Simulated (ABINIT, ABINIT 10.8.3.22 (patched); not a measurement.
# How slowly RPA converges: Ba2H3I (P-3m1)

Aim: the RPA correlation energy of Ba2H3I (P-3m1) as bands and response cutoff rise.

Calculated with ABINIT 10.8.3.22 (patched build); LDA and many-body steps on it, plane waves.

This is a report of a sequence of runs, with most program output left out.

## 1. Set-up

The structure is trigonal, space group P-3m1 (No. 164). Conventional cell: a = 4.536 Å, b = 4.536 Å, c = 8.120 Å, α = 90.00°, β = 90.00°, γ = 120.00°. Nearest to Ba lie 7 H at 2.64 to 3.02 Å and 3 I at 3.66 Å. Nearest to H lie 4 Ba at 2.64 to 2.67 Å. Nearest to H lie 6 H at 2.87 Å and 6 Ba at 3.02 Å. I has 6 Ba at 3.66 Å nearest. Farther neighbours and most contacts between anions are not listed.

The cell and positions are those that the Materials Project relaxed with its own functionals (PBE, PBE+U or r2SCAN), kept fixed. Spin-orbit coupling is left out unless a step names it.

## 2. Empty states on the mesh, 3×3×1 mesh, 490 bands

This step: ABINIT 10.8.3.22 (patched build); DFT, LDA, plane waves, norm-conserving pseudopotentials.

The sums over transitions need many empty states on a uniform mesh; this step solves for them.

run.abi reads:

```
acell 3*1.0 Angstrom
rprim 
  4.536403231722 0.000000000020 0.000000000000
  -2.268201615878 3.928640440471 0.000000000000
  0.000000000000 0.000000000000 8.119554120000
ntypat 3
znucl 56 1 53
natom 6
typat 1 1 2 2 2 3
xred 
  0.666666666667 0.333333333333 0.684719380000
  0.333333333333 0.666666666667 0.315280620000
  0.666666666667 0.333333333333 0.356100520000
  0.333333333333 0.666666666667 0.643899480000
  0.000000000000 0.000000000000 0.500000000000
  0.000000000000 0.000000000000 0.000000000000
pp_dirpath "pseudos"
pseudos "Ba.upf, H.upf, I.upf"
ecut 31
ngkpt 3 3 1
nshiftk 1
shiftk 0 0 0
kptopt 1
chksymbreak 0
iscf -2
irdden 1
istwfk *1
nband 490
nbdbuf 44
tolwfr 1e-09
nstep 60
prtvol 0
indata_prefix "in"
outdata_prefix "out"
tmpdata_prefix "tmp"
```

Started as:

```console
$ abinit run.abi > log
```

Wall time 12 min (1 MPI rank of Arm Neoverse V2, shared host); peak memory 0.31 GiB.

This step gave:

- gap: 2.309 eV
- k of the valence top: 0, 0, 0
- k of the conduction bottom: 0.3333, 0.3333, 0
- least direct gap: 2.472 eV
- k points computed: 3
- lowest point of the top converged band, above the valence top: 111.1014 eV

On this mesh the gap is 2.309 eV.

The density comes from a self-consistent run that is not shown.

## 3. RPA energy: 3×3×1 mesh, 85 bands, screening to 43.5 eV

The RPA dielectric matrix is built and inverted for each q.

This step: RPA screening on LDA, plane waves, norm-conserving pseudopotentials.

run.abi, as its differences from that of step 2:

```diff
@@ -24,10 +24,15 @@
 chksymbreak 0
-iscf -2
-irdden 1
 istwfk *1
-nband 490
-nbdbuf 44
-tolwfr 1e-09
-nstep 60
-prtvol 0
+occopt 1
+irdwfk 1
+optdriver 3
+nband 85
+ecuteps 1.6
+inclvkb 2
+awtr 1
+symchi 1
+gwcalctyp 1
+nfreqre 0
+nfreqim 8
+gwrpacorr 1
 indata_prefix "in"
```

Started as:

```console
$ abinit run.abi > log
```

Run time: 20 s. Hardware: 1 MPI rank; peak memory 0.26 GiB.

Numbers from this step:

- ε∞ with local fields, on this mesh, along the program's q direction: 4.956
- the same without local fields: 5.660
- plasma frequency: 16.91 eV
- plane waves in the screening matrix: 99
- RPA correlation energy: -18.76 eV

Local fields lower ε∞ by 12 %. On a Γ-centred mesh this coarse the value itself is usually too large, while a short band sum pulls it down.

## 4. RPA energy: 3×3×1 mesh, 167 bands, screening to 70.7 eV

run.abi, as its differences from that of step 3:

```diff
@@ -28,4 +28,4 @@
 optdriver 3
-nband 85
-ecuteps 1.6
+nband 167
+ecuteps 2.6
 inclvkb 2
```

Started as:

```console
$ abinit run.abi > log
```

Wall time 50 s (1 MPI rank); peak memory 0.4 GiB.

This step gave:

| Item | Value |
| --- | --- |
| ε∞ with local fields, on this mesh, along the program's q direction | 4.961 |
| the same without local fields | 5.664 |
| plasma frequency | 16.91 eV |
| plane waves in the screening matrix | 209 |
| RPA correlation energy | -26.61 eV |

## 5. RPA energy: 3×3×1 mesh, 295 bands, screening to 108.8 eV

run.abi, as its differences from that of step 4:

```diff
@@ -28,4 +28,4 @@
 optdriver 3
-nband 167
-ecuteps 2.6
+nband 295
+ecuteps 4
 inclvkb 2
```

Started as:

```console
$ abinit run.abi > log
```

Wall time 2.3 min (1 MPI rank); peak memory 0.69 GiB.

This step gave:

- ε∞ with local fields, on this mesh, along the program's q direction: 4.960
- the same without local fields: 5.665
- plasma frequency: 16.91 eV
- plane waves in the screening matrix: 373
- RPA correlation energy: -31.93 eV

## 6. RPA energy: 3×3×1 mesh, 446 bands, screening to 144.2 eV

run.abi, as its differences from that of step 5:

```diff
@@ -28,4 +28,4 @@
 optdriver 3
-nband 295
-ecuteps 4
+nband 446
+ecuteps 5.3
 inclvkb 2
```

Started as:

```console
$ abinit run.abi > log
```

The job ended after 5.8 min (1 MPI rank; peak memory 1.2 GiB).

Numbers from this step:

```yaml
eps_infinity_with_local_fields_on_this_mesh_along_the_program_s_q_direction: 4.959
the_same_without_local_fields: 5.665
plasma_frequency: 16.91 eV
plane_waves_in_the_screening_matrix: 561
rpa_correlation_energy: -34.76 eV
```

## 7. RPA energy: 3×3×1 mesh, 167 bands, screening to 136.1 eV, 4 frequencies

run.abi, as its differences from that of step 6:

```diff
@@ -28,4 +28,4 @@
 optdriver 3
-nband 446
-ecuteps 5.3
+nband 167
+ecuteps 5
 inclvkb 2
@@ -35,3 +35,3 @@
 nfreqre 0
-nfreqim 8
+nfreqim 4
 gwrpacorr 1
```

Started as:

```console
$ abinit run.abi > log
```

Elapsed: 86 s, on 1 MPI rank; peak memory 0.49 GiB.

Numbers from this step:

* ε∞ with local fields, on this mesh, along the program's q direction: 4.956
* the same without local fields: 5.664
* plasma frequency: 16.91 eV
* plane waves in the screening matrix: 537
* RPA correlation energy: -29.20 eV

## 8. The rungs together

Times are wall times on 1 MPI rank of Arm Neoverse V2, shared host, good to a factor of about two.

| bands | cutoff (eV) | plane waves | frequencies | E_c (eV/atom) | time |
| --- | --- | --- | --- | --- | --- |
| 85 | 43.5 | 99 | 8 | -3.127 | 20 s |
| 167 | 70.7 | 209 | 8 | -4.436 | 50 s |
| 295 | 108.8 | 373 | 8 | -5.321 | 2.3 min |
| 446 | 144.2 | 561 | 8 | -5.793 | 5.8 min |
| 167 | 136.1 | 537 | 4 | -4.866 | 86 s |

## 9. What came out

* 3×3×1 mesh, 85 bands, screening to 43.5 eV: -3.127 eV/atom
* 3×3×1 mesh, 167 bands, screening to 70.7 eV: -4.436 eV/atom
* 3×3×1 mesh, 295 bands, screening to 108.8 eV: -5.321 eV/atom
* 3×3×1 mesh, 446 bands, screening to 144.2 eV: -5.793 eV/atom
* limit by the two highest rungs: -6.69 eV/atom

What this shows: Rows off the diagonal of bands and cutoff are checks and stay out of the ladder. The energy is still falling: −0.472 eV/atom over the last rung. A line in cutoff^(−3/2) puts the limit near -6.69 eV/atom, 15 % beyond the top rung; the pair below gives -6.29, so the estimate is rough. The value holds the valence electrons of these pseudopotentials alone, on one mesh; differences between structures converge far faster than the total.

[Paths, hosts, dates, memory and timing lines, banners, echoed tables and standing remarks are left out of the program output.]

[Logs are printed without paths, hosts, clocks, repeated set-up lines and the standing remarks that a program may print on its own settings, such as how far it seeks lower states.]

[Runs of the session that timed out or met a known fault of the program may be left out.]

[Hosts, paths, dates, database ids (printed as entryN), source tags and the programs' standing remarks are cut or masked in the printed files.]

[G0W0 gaps are taken among the corrected bands and points alone; a level outside them can change the order at an edge.]

[Where the unnamed code stands beside ABINIT at settings called matched, ABINIT's density can come from a denser mesh and the files from another edition; pairs whose starting gaps differed by over 0.03 eV were left out, so agreement reads better than it is.]
